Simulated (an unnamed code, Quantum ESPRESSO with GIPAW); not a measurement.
# B2O3: NMR parameters from first principles

Wanted: NMR shieldings and quadrupolar couplings for each site of B2O3.

Main program and level: Quantum ESPRESSO with GIPAW 8.0dev (patched build); DFT, PBEsol, plane-wave PAW (pslibrary 1.0.0 recipes), scalar-relativistic, GIPAW; a patched development version of the program.

**1. The structure**

Symmetry: Cmc2_1, No. 36, orthorhombic system. Conventional cell: a = 7.803 Å, b = 4.613 Å, c = 4.129 Å, α = 90.00°, β = 90.00°, γ = 90.00°. Nearest to O lie 3 B at 1.50 to 1.51 Å. Nearest to O lie 2 B at 1.38 Å. Nearest to B lie 4 O at 1.38 to 1.51 Å. Farther neighbours and most contacts between anions are not listed.

The cell is an entry of the Crystallography Open Database; it need not be the form that is stable at ambient conditions.

This structure had its atoms relaxed beforehand (DFT, PBEsol, plane-wave PAW, default files (PAW set soft_2), scalar-relativistic, the unnamed code), starting from the database entry, since shieldings follow bond lengths closely.

**2. Self-consistent run**

First the ground state. The response equations take the occupied wavefunctions as exact, so conv_thr is set much tighter than for an energy. No empty states are asked for: the response is solved without them. The mesh has a spacing of 0.40 Å⁻¹ at most. The PAW files were made with ld1.x from the pslibrary 1.0.0 recipes, with GIPAW reconstruction switched on.

Contents of scf.in:

```
&control
  calculation = 'scf'
  prefix = 'x'
  outdir = './tmp/'
  pseudo_dir = './'
/
&system
  ibrav = 0
  nat = 10
  ntyp = 2
  ecutwfc = 55
  ecutrho = 330
  nbnd = 24
/
&electrons
  conv_thr = 1.0d-10
  mixing_beta = 0.7
  electron_maxstep = 100
/
ATOMIC_SPECIES
  O 15.999 O.pbesol-n-kjpaw_psl.1.0.0-gipaw.UPF
  B 10.810 B.pbesol-n-kjpaw_psl.1.0.0-gipaw.UPF
CELL_PARAMETERS angstrom
  3.90150000 -2.30650000 0.00000000
  3.90150000 2.30650000 0.00000000
  0.00000000 0.00000000 4.12900000
ATOMIC_POSITIONS crystal
  O 0.07778632 0.33922986 0.58073265
  O 0.92221368 0.66077014 0.08073265
  O 0.33922986 0.07778632 0.08073265
  O 0.66077014 0.92221368 0.58073265
  O 0.75281490 0.24718510 0.00146359
  O 0.24718510 0.75281490 0.50146359
  B 0.99434571 0.67558695 0.43223555
  B 0.00565429 0.32441305 0.93223555
  B 0.67558695 0.99434571 0.93223555
  B 0.32441305 0.00565429 0.43223555
K_POINTS automatic
  4 4 4 0 0 0
```

Run with:

```console
mpirun -np 4 pw.x -nk 4 -in scf.in > scf.out
```

The log of the run:

```text
using ibrav=0 with symmetry is DISCOURAGED, use correct ibrav instead

     bravais-lattice index     =            0
     lattice parameter (alat)  =       8.5648  a.u.
     unit-cell volume          =     501.4834 (a.u.)^3
     number of atoms/cell      =           10
     number of atomic types    =            2
     number of electrons       =        48.00
     number of Kohn-Sham states=           24
     kinetic-energy cutoff     =      55.0000  Ry
     charge density cutoff     =     330.0000  Ry
     scf convergence threshold =      1.0E-10
     mixing beta               =       0.7000
     number of iterations used =            8  plain     mixing
     Exchange-correlation= SLA-PW-PSX-PSC
                           (   1   4  10   8   0   0   0)
[...]
O                 6.00    15.99900     O ( 1.00)
     B                 3.00    10.81000     B ( 1.00)

      4 Sym. Ops. (no inversion) found ( 2 have fractional translation)
[...]
number of k points=    21
[...]
Dense  grid:    50823 G-vectors     FFT dimensions: (  50,  50,  48)

     Smooth grid:    27655 G-vectors     FFT dimensions: (  45,  45,  40)

     Check: negative core charge=   -0.000005

     Initial potential from superposition of free atoms

     starting charge      47.9989, renormalised to      48.0000
     Starting wfcs are   40 randomized atomic wfcs

     Self-consistent Calculation

     iteration #  1     ecut=    55.00 Ry     beta= 0.70
     Davidson diagonalization with overlap
     ethr =  1.00E-02,  avg # of iterations =  2.0

     total energy              =    -291.82069725 Ry
     estimated scf accuracy    <       1.47595805 Ry

     iteration #  2     ecut=    55.00 Ry     beta= 0.70
     Davidson diagonalization with overlap
     ethr =  3.07E-03,  avg # of iterations =  5.1

     total energy              =    -292.55966921 Ry
     estimated scf accuracy    <       0.41885225 Ry

     iteration #  3     ecut=    55.00 Ry     beta= 0.70
     Davidson diagonalization with overlap
     ethr =  8.73E-04,  avg # of iterations =  3.4

     total energy              =    -292.64850261 Ry
     estimated scf accuracy    <       0.09770279 Ry

[...]
total energy              =    -292.71593161 Ry
[...]
iteration # 31     ecut=    55.00 Ry     beta= 0.70
     Davidson diagonalization with overlap
     ethr =  6.67E-11,  avg # of iterations =  3.1

     total energy              =    -292.71593161 Ry
     estimated scf accuracy    <          7.5E-09 Ry

     iteration # 32     ecut=    55.00 Ry     beta= 0.70
     Davidson diagonalization with overlap
     ethr =  1.56E-11,  avg # of iterations =  6.0

     End of self-consistent calculation
     [one-electron energies left out]

!    total energy              =    -292.71593162 Ry
     total all-electron energy =     -1098.903803 Ry
     estimated scf accuracy    <          6.9E-11 Ry

     The total energy is the sum of the following terms:
     one-electron contribution =     -59.55488930 Ry
     hartree contribution      =      60.92363279 Ry
     xc contribution           =     -56.67178060 Ry
     ewald contribution        =    -162.46608841 Ry
     one-center paw contrib.   =     -74.94680611 Ry

     convergence has been achieved in  32 iterations
[...]
JOB DONE.
```

It converged in 32 cycles to an estimated accuracy of 7e-11 Ry, on 21 irreducible k-points.

**3. Shieldings**

The job finds the current that a weak uniform field induces (applied as a long wave, q_gipaw) and the field that this current makes at each nucleus. On atoms with p or d valence electrons much of the paramagnetic part arises close to the nucleus, where the PAW partial waves rebuild the true states. pawproj makes the reconstruction use the PAW data sets' own projectors.

Contents of nmr.in:

```
&inputgipaw
  job = 'nmr'
  prefix = 'x'
  tmp_dir = './tmp/'
  restart_mode = 'from_scratch'
  verbosity = 'low'
  q_gipaw = 0.01
  spline_ps = .true.
  conv_threshold = 1.0d-14
  use_nmr_macroscopic_shape = .false.
  pawproj(1) = .true.
  pawproj(2) = .true.
/
```

Run with:

```console
mpirun -np 4 gipaw.x -in nmr.in > nmr.out
```

The log of the run:

```text
[banner, memory and clock lines left out]
[a note of our patched build left out]

     Parallelizing q-star over 1 images

     IMPORTANT: XC functional enforced from input :
     Exchange-correlation= PBESOL
                           (   1   4  10   8   0   0   0)
     Any further DFT definition will be discarded
     Please, verify this is what you really want

     Check: negative core charge=   -0.000005
[...]
alpha_pv=     44.0820 eV

     spline_ps is .false., expect some extrapolation errors

     q-space interpolation up to    66.00 Rydberg

     GIPAW job: nmr
     NMR macroscopic correction: no
[...]
Computing the magnetic susceptibility     isolve=0    ethr=  0.1000E-13
     Starting from scratch
     k-point #    1 of    21      pool #  1
[...]
End of magnetic susceptibility calculation

     f-sum rule (1st term):
           -44.8232         -0.0000          0.0000
            -0.0000        -44.8235          0.0000
             0.0000          0.0000        -44.8370

     f-sum rule (2nd term):
            -0.9744         -0.0000          0.0000
            -0.0000         -0.9748          0.0000
             0.0000          0.0000         -0.9614

     f-sum rule (should be   -45.7948):
           -45.7976         -0.0000          0.0000
            -0.0000        -45.7983          0.0000
             0.0000          0.0000        -45.7984

[... susceptibilities left out ...]
     Contributions to the NMR chemical shifts: -------------------------------

     Macroscopic shape contribution in ppm:                    0.00
             0.0000          0.0000          0.0000
             0.0000          0.0000          0.0000
             0.0000          0.0000          0.0000

     Core contribution in ppm:

     Atom  1  O   pos: (  0.358977  0.133050  0.529058)  core sigma:         270.50
     Atom  2  O   pos: (  1.362669 -0.133050  0.073549)  core sigma:         270.50
     Atom  3  O   pos: (  0.358977 -0.133050  0.073549)  core sigma:         270.50
     Atom  4  O   pos: (  1.362669  0.133050  0.529058)  core sigma:         270.50
     Atom  5  O   pos: (  0.860823 -0.257317  0.001333)  core sigma:         270.50
     Atom  6  O   pos: (  0.860823  0.257317  0.456843)  core sigma:         270.50
     Atom  7  B   pos: (  1.437517 -0.162218  0.393775)  core sigma:         164.77
     Atom  8  B   pos: (  0.284130  0.162218  0.849284)  core sigma:         164.77
     Atom  9  B   pos: (  1.437517  0.162218  0.849284)  core sigma:         164.77
     Atom 10  B   pos: (  0.284130 -0.162218  0.393775)  core sigma:         164.77

     Bare contribution in ppm:

     Atom  1  O   pos: (  0.358977  0.133050  0.529058)  bare sigma:          49.84
[...]
Atom  2  O   pos: (  1.362669 -0.133050  0.073549)  bare sigma:          49.84
[...]
Atom  3  O   pos: (  0.358977 -0.133050  0.073549)  bare sigma:          49.84
[...]
Atom  4  O   pos: (  1.362669  0.133050  0.529058)  bare sigma:          49.84
[...]
Atom  5  O   pos: (  0.860823 -0.257317  0.001333)  bare sigma:          48.96
[...]
Atom  6  O   pos: (  0.860823  0.257317  0.456843)  bare sigma:          48.96
[...]
Atom  7  B   pos: (  1.437517 -0.162218  0.393775)  bare sigma:         -47.99
[...]
Atom  8  B   pos: (  0.284130  0.162218  0.849284)  bare sigma:         -47.99
[...]
Atom  9  B   pos: (  1.437517  0.162218  0.849284)  bare sigma:         -47.99
[...]
Atom 10  B   pos: (  0.284130 -0.162218  0.393775)  bare sigma:         -47.99
[...]
Diamagnetic contribution in ppm:

     Atom  1  O   pos: (  0.358977  0.133050  0.529058)  dia sigma:          18.62
[...]
Atom  2  O   pos: (  1.362669 -0.133050  0.073549)  dia sigma:          18.62
[...]
Atom  3  O   pos: (  0.358977 -0.133050  0.073549)  dia sigma:          18.62
[...]
Atom  4  O   pos: (  1.362669  0.133050  0.529058)  dia sigma:          18.62
[...]
Atom  5  O   pos: (  0.860823 -0.257317  0.001333)  dia sigma:          18.69
[...]
Atom  6  O   pos: (  0.860823  0.257317  0.456843)  dia sigma:          18.69
[...]
Atom  7  B   pos: (  1.437517 -0.162218  0.393775)  dia sigma:           2.95
[...]
Atom  8  B   pos: (  0.284130  0.162218  0.849284)  dia sigma:           2.95
[...]
Atom  9  B   pos: (  1.437517  0.162218  0.849284)  dia sigma:           2.95
[...]
Atom 10  B   pos: (  0.284130 -0.162218  0.393775)  dia sigma:           2.95
[...]
Paramagnetic contribution in ppm:

     Atom  1  O   pos: (  0.358977  0.133050  0.529058)  para sigma:          50.52
[...]
Atom  2  O   pos: (  1.362669 -0.133050  0.073549)  para sigma:          50.52
[...]
Atom  3  O   pos: (  0.358977 -0.133050  0.073549)  para sigma:          50.52
[...]
Atom  4  O   pos: (  1.362669  0.133050  0.529058)  para sigma:          50.52
[...]
Atom  5  O   pos: (  0.860823 -0.257317  0.001333)  para sigma:          44.97
[...]
Atom  6  O   pos: (  0.860823  0.257317  0.456843)  para sigma:          44.97
[...]
Atom  7  B   pos: (  1.437517 -0.162218  0.393775)  para sigma:         -30.33
[...]
Atom  8  B   pos: (  0.284130  0.162218  0.849284)  para sigma:         -30.33
[...]
Atom  9  B   pos: (  1.437517  0.162218  0.849284)  para sigma:         -30.33
[...]
Atom 10  B   pos: (  0.284130 -0.162218  0.393775)  para sigma:         -30.33
[...]
Paramagnetic US occ-occ contribution in ppm:

     Atom  1  O   pos: (  0.358977  0.133050  0.529058)  para_oo sigma:          -0.35
[...]
Atom  2  O   pos: (  1.362669 -0.133050  0.073549)  para_oo sigma:          -0.35
[...]
Atom  3  O   pos: (  0.358977 -0.133050  0.073549)  para_oo sigma:          -0.35
[...]
Atom  4  O   pos: (  1.362669  0.133050  0.529058)  para_oo sigma:          -0.35
[...]
Atom  5  O   pos: (  0.860823 -0.257317  0.001333)  para_oo sigma:          -0.35
[...]
Atom  6  O   pos: (  0.860823  0.257317  0.456843)  para_oo sigma:          -0.35
[...]
Atom  7  B   pos: (  1.437517 -0.162218  0.393775)  para_oo sigma:          -0.14
[...]
Atom  8  B   pos: (  0.284130  0.162218  0.849284)  para_oo sigma:          -0.14
[...]
Atom  9  B   pos: (  1.437517  0.162218  0.849284)  para_oo sigma:          -0.14
[...]
Atom 10  B   pos: (  0.284130 -0.162218  0.393775)  para_oo sigma:          -0.14
[...]
Paramagnetic US L_R Q_R contribution in ppm:

     Atom  1  O   pos: (  0.358977  0.133050  0.529058)  para_lq sigma:        -199.60
[...]
Atom  2  O   pos: (  1.362669 -0.133050  0.073549)  para_lq sigma:        -199.60
[...]
Atom  3  O   pos: (  0.358977 -0.133050  0.073549)  para_lq sigma:        -199.60
[...]
Atom  4  O   pos: (  1.362669  0.133050  0.529058)  para_lq sigma:        -199.60
[...]
Atom  5  O   pos: (  0.860823 -0.257317  0.001333)  para_lq sigma:        -199.11
[...]
Atom  6  O   pos: (  0.860823  0.257317  0.456843)  para_lq sigma:        -199.11
[...]
Atom  7  B   pos: (  1.437517 -0.162218  0.393775)  para_lq sigma:          -3.38
[...]
Atom  8  B   pos: (  0.284130  0.162218  0.849284)  para_lq sigma:          -3.38
[...]
Atom  9  B   pos: (  1.437517  0.162218  0.849284)  para_lq sigma:          -3.38
[...]
Atom 10  B   pos: (  0.284130 -0.162218  0.393775)  para_lq sigma:          -3.38
[...]
Total NMR chemical shifts in ppm: ---------------------------------------
     (adopting the Simpson convention for anisotropy and asymmetry)-----------

     Atom  1  O   pos: (  0.358977  0.133050  0.529058)  Total sigma:         189.53
           191.6878         11.6763          4.5174
             9.4209        191.8166          2.2214
            -4.5717          1.1855        185.0972

     O       1    anisotropy:     19.27    eta:    0.3520
[...]
Atom  2  O   pos: (  1.362669 -0.133050  0.073549)  Total sigma:         189.53
[... its tensor is left out ...]
     Atom  3  O   pos: (  0.358977 -0.133050  0.073549)  Total sigma:         189.53
[... its tensor is left out ...]
     Atom  4  O   pos: (  1.362669  0.133050  0.529058)  Total sigma:         189.53
[... its tensor is left out ...]
     Atom  5  O   pos: (  0.860823 -0.257317  0.001333)  Total sigma:         183.67
           164.6530         -0.0000         -0.0000
             0.0000        193.3853        -10.2497
             0.0000         -1.3199        192.9834

     O       5    anisotropy:    -28.53    eta:    0.6086
[...]
Atom  6  O   pos: (  0.860823  0.257317  0.456843)  Total sigma:         183.67
[... its tensor is left out ...]
     Atom  7  B   pos: (  1.437517 -0.162218  0.393775)  Total sigma:          85.89
            99.2951         -8.6721          4.5372
            -2.3082         78.6232         -2.2067
             1.5591         -1.5144         79.7437

     B       7    anisotropy:     22.98    eta:    0.1875
[...]
Atom  8  B   pos: (  0.284130  0.162218  0.849284)  Total sigma:          85.89
[... its tensor is left out ...]
     Atom  9  B   pos: (  1.437517  0.162218  0.849284)  Total sigma:          85.89
[... its tensor is left out ...]
     Atom 10  B   pos: (  0.284130 -0.162218  0.393775)  Total sigma:          85.89
[... its tensor is left out ...]
```

The f-sum rule is met to 0.0036 of 45.8 (0.008 %). Converged shieldings require that this miss be small, but a small miss does not prove them.

From the symmetric part of each tensor, with principal values σ11 ≤ σ22 ≤ σ33: σ_iso is their mean, the span is σ33 − σ11 and the skew 3(σ_iso − σ22)/span. (gipaw.x prints an anisotropy in another convention.)

```
site  atom no.  atoms in cell  σ_iso (ppm)  span (ppm)   skew
O(1)         1              4        189.5        21.5   0.58
O(2)         5              2        183.7        34.3  -0.33
   B         7              4         85.9        24.4   0.76
```

The macroscopic shape term is switched off. For a spherical sample the valence susceptibility of this run would add about 10 ppm to every site, a rough estimate, since the susceptibility converges slowly and lacks part of the PAW terms. Differences within the crystal don't depend on it, but shieldings of different compounds can't be compared to better than a few ppm without it.

In this run the largest span is that of O(2) (site symmetry m), with principal values 164.7, 187.4 and 199.0 ppm.

**4. Electric field gradients**

11B and 17O have a quadrupole moment, which couples to the field gradient and broadens the lines. The gradient is a property of the ground-state density and needs no response; it is taken from a second code that counts the whole PAW charge. C_Q = eQV_zz/h, with Q = 0.04059 barn for 11B, -0.02558 barn for 17O.

This step: DFT, PBEsol, plane-wave PAW, default files (PAW set soft_2), scalar-relativistic, field gradients (unnamed code), on the same atoms.

Contents of input.yaml:

```yaml
crystal:
  lattice:
    - [3.9015, -2.3065, 0.0]
    - [3.9015, 2.3065, 0.0]
    - [0.0, 0.0, 4.129]
  atoms:
    - { symbol: O, position: [0.077786316, 0.3392298582, 0.5807326521] }
    - { symbol: O, position: [0.922213684, 0.6607701418, 0.0807326521] }
    - { symbol: O, position: [0.3392298582, 0.077786316, 0.0807326521] }
    - { symbol: O, position: [0.6607701418, 0.922213684, 0.5807326521] }
    - { symbol: O, position: [0.7528149, 0.2471851, 0.0014635944] }
    - { symbol: O, position: [0.2471851, 0.7528149, 0.5014635944] }
    - { symbol: B, position: [0.9943457128, 0.6755869502, 0.4322355506] }
    - { symbol: B, position: [0.0056542872, 0.3244130498, 0.9322355506] }
    - { symbol: B, position: [0.6755869502, 0.9943457128, 0.9322355506] }
    - { symbol: B, position: [0.3244130498, 0.0056542872, 0.4322355506] }
kpoints:
  mp_grid: { grid: [4, 4, 4] }
scf:
  occupations: { method: fixed }
hamiltonian:
  xc: pbesol
output:
  forces: false
  stress: false
  efg: { quadrupole_moments_barn: { O: -0.02558, B: 0.04059 } }
  write_density: true
  write_potential: true
  elf: true
  volumetric_format: npy
```

Run with:

```console
dft run input.yaml --threads 4 --pin off --max-ram 8192MiB --backend cpu --events-out ev --progress --plain --runs-dir out
```

The log of the run:

```text
[... set-up, SCF cycles and energies left out ...]
--- PAW observables at the nuclei: V_zz in 10²¹ V/m², potentials from the cell's mean, atoms counted from 1 ---
  atom   1  O  V_zz =   -13.495414   η = 0.0450   by run symmetry: allowed   C_q = +8.3472 MHz
  atom   2  O  V_zz =   -13.495414   η = 0.0450   by run symmetry: allowed   C_q = +8.3472 MHz
  atom   3  O  V_zz =   -13.495414   η = 0.0450   by run symmetry: allowed   C_q = +8.3472 MHz
  atom   4  O  V_zz =   -13.495414   η = 0.0450   by run symmetry: allowed   C_q = +8.3472 MHz
  atom   5  O  V_zz =   +11.381852   η = 0.1959   by run symmetry: allowed   C_q = -7.0399 MHz
  atom   6  O  V_zz =   +11.381852   η = 0.1959   by run symmetry: allowed   C_q = -7.0399 MHz
  atom   7  B  V_zz =    -1.003890   η = 0.1988   by run symmetry: allowed   C_q = -0.9853 MHz
  atom   8  B  V_zz =    -1.003890   η = 0.1988   by run symmetry: allowed   C_q = -0.9853 MHz
  atom   9  B  V_zz =    -1.003890   η = 0.1988   by run symmetry: allowed   C_q = -0.9853 MHz
  atom  10  B  V_zz =    -1.003890   η = 0.1988   by run symmetry: allowed   C_q = -0.9853 MHz
--- Band table (eV; the first three rows and the last of 21) ---
  k-point 0: bands = ["-16.1727", "-13.1807", "-13.0622", "-12.8401", "-11.9144", "-11.7959", "-4.1016", "-3.6818", "-3.5077", "-2.0359", "-1.5190", "-0.9012", "0.1815", "0.2263", "1.0599", "1.8231", "4.0577", "4.0839", "4.4192", "4.4286", "4.4705", "5.2617", "5.5623", "5.6172", "14.3949", "14.9380", "15.4891", "16.2631", "16.5706", "17.7918", "18.1842", "18.5600", "19.0433", "19.2225"]
  k-point 1: bands = ["-15.8630", "-13.8481", "-12.9966", "-12.8368", "-11.8188", "-11.7798", "-4.1307", "-4.1159", "-3.0442", "-1.8585", "-1.2920", "-0.5614", "0.4272", "0.5467", "0.9355", "1.3635", "3.4901", "3.9832", "4.1846", "4.3599", "4.8584", "5.0444", "5.6053", "5.7742", "15.3482", "15.4576", "15.6118", "15.7269", "16.5832", "17.4961", "17.5588", "18.2894", "18.6393", "19.1534"]
  k-point 2: bands = ["-14.9981", "-14.9981", "-12.8814", "-12.8814", "-11.7656", "-11.7656", "-4.5275", "-4.5275", "-1.2218", "-1.2218", "-1.0878", "-1.0878", "0.0235", "0.0235", "1.3151", "1.3151", "3.1625", "3.1625", "4.3249", "4.3249", "5.0754", "5.0754", "5.8515", "5.8515", "14.7872", "14.7872", "16.4221", "16.4221", "16.9961", "16.9961", "18.2151", "18.2151", "18.6167", "18.6167"]
  k-point 20: bands = ["-14.6039", "-14.6039", "-13.1454", "-13.1454", "-12.2848", "-12.2848", "-3.6552", "-3.6552", "-1.5581", "-1.5581", "0.0476", "0.0476", "0.0713", "0.0713", "0.8096", "0.8096", "2.7835", "2.7835", "4.3041", "4.3041", "4.5861", "4.5861", "5.3635", "5.3635", "15.2387", "15.2387", "15.3750", "15.3750", "17.8466", "17.8466", "17.9035", "17.9035", "19.3963", "19.3963"]

[the lines on potentials at the nuclei are left out]
```

Wall time 1.7 s (4 threads); peak memory 0.48 GiB; 5.8 s of CPU time.

The same from gipaw.x, job efg, which warns that it leaves out the neighbours' augmentation charge. V_zz in 10²¹ V/m²:

```
site  unnamed  gipaw.x  η_Q, first  η_Q, second
O(1)  -13.495  -13.454        0.05         0.04
O(2)   11.382   11.100        0.20         0.20
   B   -1.004   -1.091        0.20         0.18
```

Gradients over 0.05 agree within 9 %.

Among nuclei of half-integer spin the second-order effect is largest for 17O on O(1) (spin 5/2, C_Q 8.35 MHz): at 9.4 T it moves the centre of gravity of the MAS line by -142 ppm from δ_iso, and by a quarter of that at twice the field, by δ_Q = −(3/40)(C_Q/ν0)²(1 + η²/3)[I(I+1) − 3/4]/[I²(2I−1)²] × 10⁶ ppm with ν0 = 54.3 MHz.

(Continued in part 2 of 2.)

[Banner, clock, file and message-heading lines were taken out of the pw.x and gipaw.x logs.]

[Logs are printed without paths, hosts, clocks, repeated set-up lines and the standing remarks that a program may print on its own settings, such as how far it seeks lower states.]

[Hosts, paths, dates, database ids (printed as entryN), source tags and the programs' standing remarks are cut or masked in the printed files.]

[Where no reference line passes its bar on scatter, no shift is given, so a measured shift of this compound may stand uncompared.]
